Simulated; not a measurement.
# Magnetic state of EuH2 from several starts, part 2 of 2

Wanted: the moments of EuH2 and the energy of each order that was tried.

Plane-wave spin-polarised DFT; first run at PBEsol with U = 6 eV on Eu f; each input names its own settings.

So far, largest site moment (μB): 6.62 in steps 2, 3 and 4.

### Step 5. Order 4, typed as antiferro q=(0,1/2,0) +−−+

Level of this step: PBEsol with U = 6 eV on Eu f; plane-wave spin-polarised DFT, collinear, default PAW files, self-consistent single point.

The density is converged from the given moments; the state reached depends on that start.

The cell is doubled to 12 atoms to hold this order.

This run holds the same structure in another cell (b 4.001 → 8.001 Å, c 10.965 → 5.483 Å).

File input.yaml:

```yaml
crystal:
  lattice:
    - [4.0006060702, 0.0, 0.0]
    - [-4.0006060702, 6.9292529746, 0.0]
    - [0.0, 0.0, 5.48267556]
  atoms:
    - { symbol: Eu, position: [0.33333333, 0.333333335, 0.25], spin: 7.0 }
    - { symbol: Eu, position: [0.33333333, 0.833333335, 0.25], spin: -7.0 }
    - { symbol: Eu, position: [0.66666667, 0.166666665, 0.75], spin: -7.0 }
    - { symbol: Eu, position: [0.66666667, 0.666666665, 0.75], spin: 7.0 }
    - { symbol: H, position: [0.66666667, 0.166666665, 0.25] }
    - { symbol: H, position: [0.66666667, 0.666666665, 0.25] }
    - { symbol: H, position: [0.33333333, 0.333333335, 0.75] }
    - { symbol: H, position: [0.33333333, 0.833333335, 0.75] }
    - { symbol: H, position: [0.0, 0.0, 0.0] }
    - { symbol: H, position: [0.0, 0.5, 0.0] }
    - { symbol: H, position: [0.0, 0.0, 0.5] }
    - { symbol: H, position: [0.0, 0.5, 0.5] }
magnetization:
  spin_polarized: true
kpoints:
  mp_grid: { grid: [12, 6, 8] }
hamiltonian:
  xc: pbesol
  hubbard:
    sites: [{ species: Eu, l: f, u_eff: 6.0 }]
    projectors: ortho-atomic
scf:
  occupations: { method: fermi_dirac, width: 0.1 }
checkpoint:
  write: ground.run
  compress: false
  write_wavefunctions: false
  write_every: 100000
```

Started as:

```
$ dft run input.yaml --threads 4 --pin off --max-ram 8192MiB --backend cpu --events-out ev --progress --plain --runs-dir out
```

Numbers of over 12 decimals in the logs are rounded to 6 here.

Output:

```text
[...]
Crystal: 12 atoms, lattice volume = 151.986 Å³
Basis set: ecut = 420 eV, 2997 PW (Γ)
Bands: 70, of which v1, the nominal top of the filled ones, is band 38 counted from 1 (37 counted from 0)
Symmetry: 8 space group operations
[...]
k-points: 125 of 576
[...]
k-point 1 ↑: bands = [... 34 lower, 8.6841, 8.7038, 9.0654, 10.4023, 12.1179, 12.1543, 12.1608, 12.7798, ... 28 higher]
  k-point 2 ↑: bands = [... 34 lower, 8.6829, 8.6961, 9.2361, 10.3557, 11.9554, 12.0037, 12.1944, 12.4176, ... 28 higher]
  k-point 124 ↓: bands = [... 34 lower, 8.7054, 8.7054, 8.8123, 8.8123, 10.8712, 10.8712, 11.3243, 11.3243, ... 28 higher]
Occupation matrices written to <dir>
[key lines of the parts left out:]
SCF converged after 15 iterations (8 of them in the search for the orbital order of the open f shells)
Magnetization: 0.0000 μB (38.0000 up, 38.0000 down)
Free energy (F): -34788.451884 eV
Fermi energy:    10.419016 eV
```

Wall time 2.9 min (4 threads of Arm Neoverse V1, shared host); peak memory 2.3 GiB.

The run ends antiferromagnetic, with moments up to 6.63 μB, 5.39 meV an atom above the first run in free energy.

### Step 6. Order 5, typed as antiferro q=(0,1/2,1/2) +−+−

This order needs a doubled cell of 12 atoms.

This run holds the same structure in another cell (c 5.483 → 6.787 Å, α 90.0 → 53.9°, β 90.0 → 107.1°).

input.yaml, the sections that differ from step 5:

```yaml
crystal:
  lattice:
    - [4.0006060702, 0.0, 0.0]
    - [-4.0006060702, 6.9292529746, 0.0]
    - [-2.0003030351, 3.4646264873, 5.48267556]
  atoms:
    - { symbol: Eu, position: [0.33333333, 0.208333335, 0.25], spin: 7.0 }
    - { symbol: Eu, position: [0.33333333, 0.708333335, 0.25], spin: -7.0 }
    - { symbol: Eu, position: [0.66666667, 0.791666665, 0.75], spin: 7.0 }
    - { symbol: Eu, position: [0.66666667, 0.291666665, 0.75], spin: -7.0 }
    - { symbol: H, position: [0.66666667, 0.041666665, 0.25] }
    - { symbol: H, position: [0.66666667, 0.541666665, 0.25] }
    - { symbol: H, position: [0.33333333, 0.958333335, 0.75] }
    - { symbol: H, position: [0.33333333, 0.458333335, 0.75] }
    - { symbol: H, position: [0.0, 0.0, 0.0] }
    - { symbol: H, position: [0.0, 0.5, 0.0] }
    - { symbol: H, position: [0.0, 0.75, 0.5] }
    - { symbol: H, position: [0.0, 0.25, 0.5] }
kpoints:
  mp_grid: { grid: [12, 6, 12] }
# magnetization, hamiltonian, scf, checkpoint: as in step 5
```

Output:

```text
[...]
Crystal: 12 atoms, lattice volume = 151.986 Å³
Basis set: ecut = 420 eV, 3003 PW (Γ)
Bands: 70, of which v1, the nominal top of the filled ones, is band 38 counted from 1 (37 counted from 0)
Symmetry: 4 space group operations
[...]
k-points: 242 of 864
[...]
k-point 1 ↑: bands = [... 34 lower, 8.6846, 8.7036, 9.0784, 10.3989, 11.6763, 11.8777, 12.2079, 12.2514, ... 28 higher]
  k-point 2 ↑: bands = [... 34 lower, 8.6876, 8.6915, 9.1497, 10.3941, 11.8443, 12.0857, 12.1486, 12.2581, ... 28 higher]
  k-point 241 ↓: bands = [... 34 lower, 8.6877, 8.6912, 8.7537, 8.7657, 11.0952, 11.1131, 12.2285, 12.7958, ... 28 higher]
Occupation matrices written to <dir>
[key lines of the parts left out:]
SCF converged after 14 iterations (8 of them in the search for the orbital order of the open f shells)
Magnetization: 0.0000 μB (38.0000 up, 38.0000 down)
Free energy (F): -34788.458255 eV
Fermi energy:    10.439743 eV
```

Wall time 5.1 min (4 threads); peak memory 3.9 GiB.

The run ends antiferromagnetic, with moments up to 6.63 μB, 4.86 meV an atom above the first run in free energy.

### Step 7. Run 6 (antiferro q=(0,1/2,0) +−+−)

This order needs a doubled cell of 12 atoms.

input.yaml, the sections that differ from step 6:

```yaml
crystal:
  lattice:
    - [4.0006060702, 0.0, 0.0]
    - [-4.0006060702, 6.9292529746, 0.0]
    - [0.0, 0.0, 5.48267556]
  atoms:
    - { symbol: Eu, position: [0.33333333, 0.333333335, 0.25], spin: 7.0 }
    - { symbol: Eu, position: [0.33333333, 0.833333335, 0.25], spin: -7.0 }
    - { symbol: Eu, position: [0.66666667, 0.166666665, 0.75], spin: 7.0 }
    - { symbol: Eu, position: [0.66666667, 0.666666665, 0.75], spin: -7.0 }
    - { symbol: H, position: [0.66666667, 0.166666665, 0.25] }
    - { symbol: H, position: [0.66666667, 0.666666665, 0.25] }
    - { symbol: H, position: [0.33333333, 0.333333335, 0.75] }
    - { symbol: H, position: [0.33333333, 0.833333335, 0.75] }
    - { symbol: H, position: [0.0, 0.0, 0.0] }
    - { symbol: H, position: [0.0, 0.5, 0.0] }
    - { symbol: H, position: [0.0, 0.0, 0.5] }
    - { symbol: H, position: [0.0, 0.5, 0.5] }
kpoints:
  mp_grid: { grid: [12, 6, 8] }
# magnetization, hamiltonian, scf, checkpoint: as in step 6
```

Output:

```text
[...]
Crystal: 12 atoms, lattice volume = 151.986 Å³
Basis set: ecut = 420 eV, 2997 PW (Γ)
Bands: 70, of which v1, the nominal top of the filled ones, is band 38 counted from 1 (37 counted from 0)
Symmetry: 8 space group operations
[...]
k-points: 125 of 576
[...]
k-point 1 ↑: bands = [... 34 lower, 8.6697, 8.6930, 9.0856, 10.3885, 11.9853, 12.1704, 12.2989, 12.7748, ... 28 higher]
  k-point 2 ↑: bands = [... 34 lower, 8.6741, 8.6890, 9.2602, 10.3470, 11.9173, 11.9986, 12.2605, 12.5405, ... 28 higher]
  k-point 124 ↓: bands = [... 34 lower, 8.7264, 8.7264, 8.7437, 8.7437, 11.0258, 11.0258, 11.1982, 11.1982, ... 28 higher]
Occupation matrices written to <dir>
[key lines of the parts left out:]
SCF converged after 14 iterations (8 of them in the search for the orbital order of the open f shells)
Magnetization: -0.0000 μB (38.0000 up, 38.0000 down)
Free energy (F): -34788.479283 eV
Fermi energy:    10.435229 eV
```

The job ended after 2.7 min (4 threads; peak memory 2.3 GiB).

The run ends antiferromagnetic, with moments up to 6.63 μB, 3.11 meV an atom above the first run in free energy.

### Step 8. Ranking

Lowest of the starts tried; no proof of the ground state. Ranking, by row:

| typed order | final state | order kept | energy over the lowest (meV an atom) | energy (meV a magnetic atom) | largest moment (μB) | net moment (μB a cell) | atoms |
| --- | --- | --- | --- | --- | --- | --- | --- |
| ferro ++ | ferromagnetic | yes | 0 | 0 | 6.624 | 14 | 6 |
| antiferro q=(0,1/2,0) +-+- | antiferromagnetic | yes | 3.106 | 9.317 | 6.629 | 0 | 12 |
| antiferro q=(0,0,1/2) +-+- | antiferromagnetic | yes | 4.153 | 12.46 | 6.624 | 0 | 12 |
| antiferro q=(0,1/2,1/2) +-+- | antiferromagnetic | yes | 4.858 | 14.57 | 6.627 | 0 | 12 |
| antiferro q=(0,1/2,0) +--+ | antiferromagnetic | yes | 5.389 | 16.17 | 6.626 | 0 | 12 |
| antiferro +- | antiferromagnetic | yes | 7.813 | 23.44 | 6.623 | 0 | 6 |

### Step 9. Check by the couplings

Couplings from a run on the lowest state (constrained moments), the nearest shells, then any above a tenth of the largest J:

| pair | distance (Å) | mean J (meV) | range within the shell (meV) |
| --- | --- | --- | --- |
| Eu–Eu | 3.58 | 1.76 | 0 |
| Eu–Eu | 4.00 | 0.130 | 0 |
| Eu–Eu | 5.37 | 0.0322 | 0 |
| Eu–Eu | 5.48 | 0.373 | 0 |
| Eu–Eu | 6.70 | 0.0425 | 0 |
| Eu–Eu | 6.79 | -0.0426 | 0 |
| Eu–Eu | 6.93 | 0.0360 | 0 |
| Eu–Eu | 8.00 | 0.0160 | 0 |

With E = −Σ J e·e over ordered pairs, summed pair by pair out to 11.87 Å, the orders cost (meV a magnetic atom):

| typed order | self-consistent | from the couplings |
| --- | --- | --- |
| ferro ++ | 0.0 | 0.0 |
| antiferro q=(0,1/2,0) +-+- | 9.3 | 9.0 |
| antiferro q=(0,0,1/2) +-+- | 12.5 | 12.4 |
| antiferro q=(0,1/2,1/2) +-+- | 14.6 | 14.3 |
| antiferro q=(0,1/2,0) +--+ | 16.2 | 16.1 |
| antiferro +- | 23.4 | 23.3 |

### Step 10. Summary of results

```yaml
lowest_state_found: ferromagnetic (typed ferro ++)
largest_site_moment_in_that_state: 6.62 μB
net_moment_a_cell_in_that_state: 14 μB
next_state: antiferromagnetic, 9.32 meV a magnetic atom higher
```

**Reading.** Of the runs that finished, the ferromagnetic state from the start «ferro ++» lies lowest, with moments up to 6.62 μB, 9.3 meV a magnetic atom below the next, an antiferromagnetic state. The moments on Eu change by no more than 1 % between the orders, so they keep their size. The couplings rank the orders as the self-consistent runs do; the largest miss is 0.304 meV, on an order at 9.32 meV.

To bear in mind: The k meshes of the cells are not all equivalent, which blurs small differences. Only free energies at a smearing of 0.1 eV are compared; with states at the Fermi level the differences shift at zero width. Only 6 distinct end states were reached, which is no proof of the ground state: further patterns and wavevectors are not in the ranking. The cell is a computed entry of a database, at its computed volume; whether it is the phase that this substance takes at low temperature was not checked, so the results belong to this structure alone. The 4f shell is half filled, so it carries no orbital moment to first order.

[Logs and program files are shortened in this print: banners, set-up blocks, solver, clock and traceback lines can be left out without a mark of their own.]

[Logs are printed without paths, hosts, clocks, repeated set-up lines and the standing remarks that a program may print on its own settings, such as how far it seeks lower states.]

[Hosts, paths, dates, database ids (printed as entryN), source tags and the programs' standing remarks are cut or masked in the printed files.]

[Where a cell is said to come from a database of computed structures, the database is the Materials Project.]
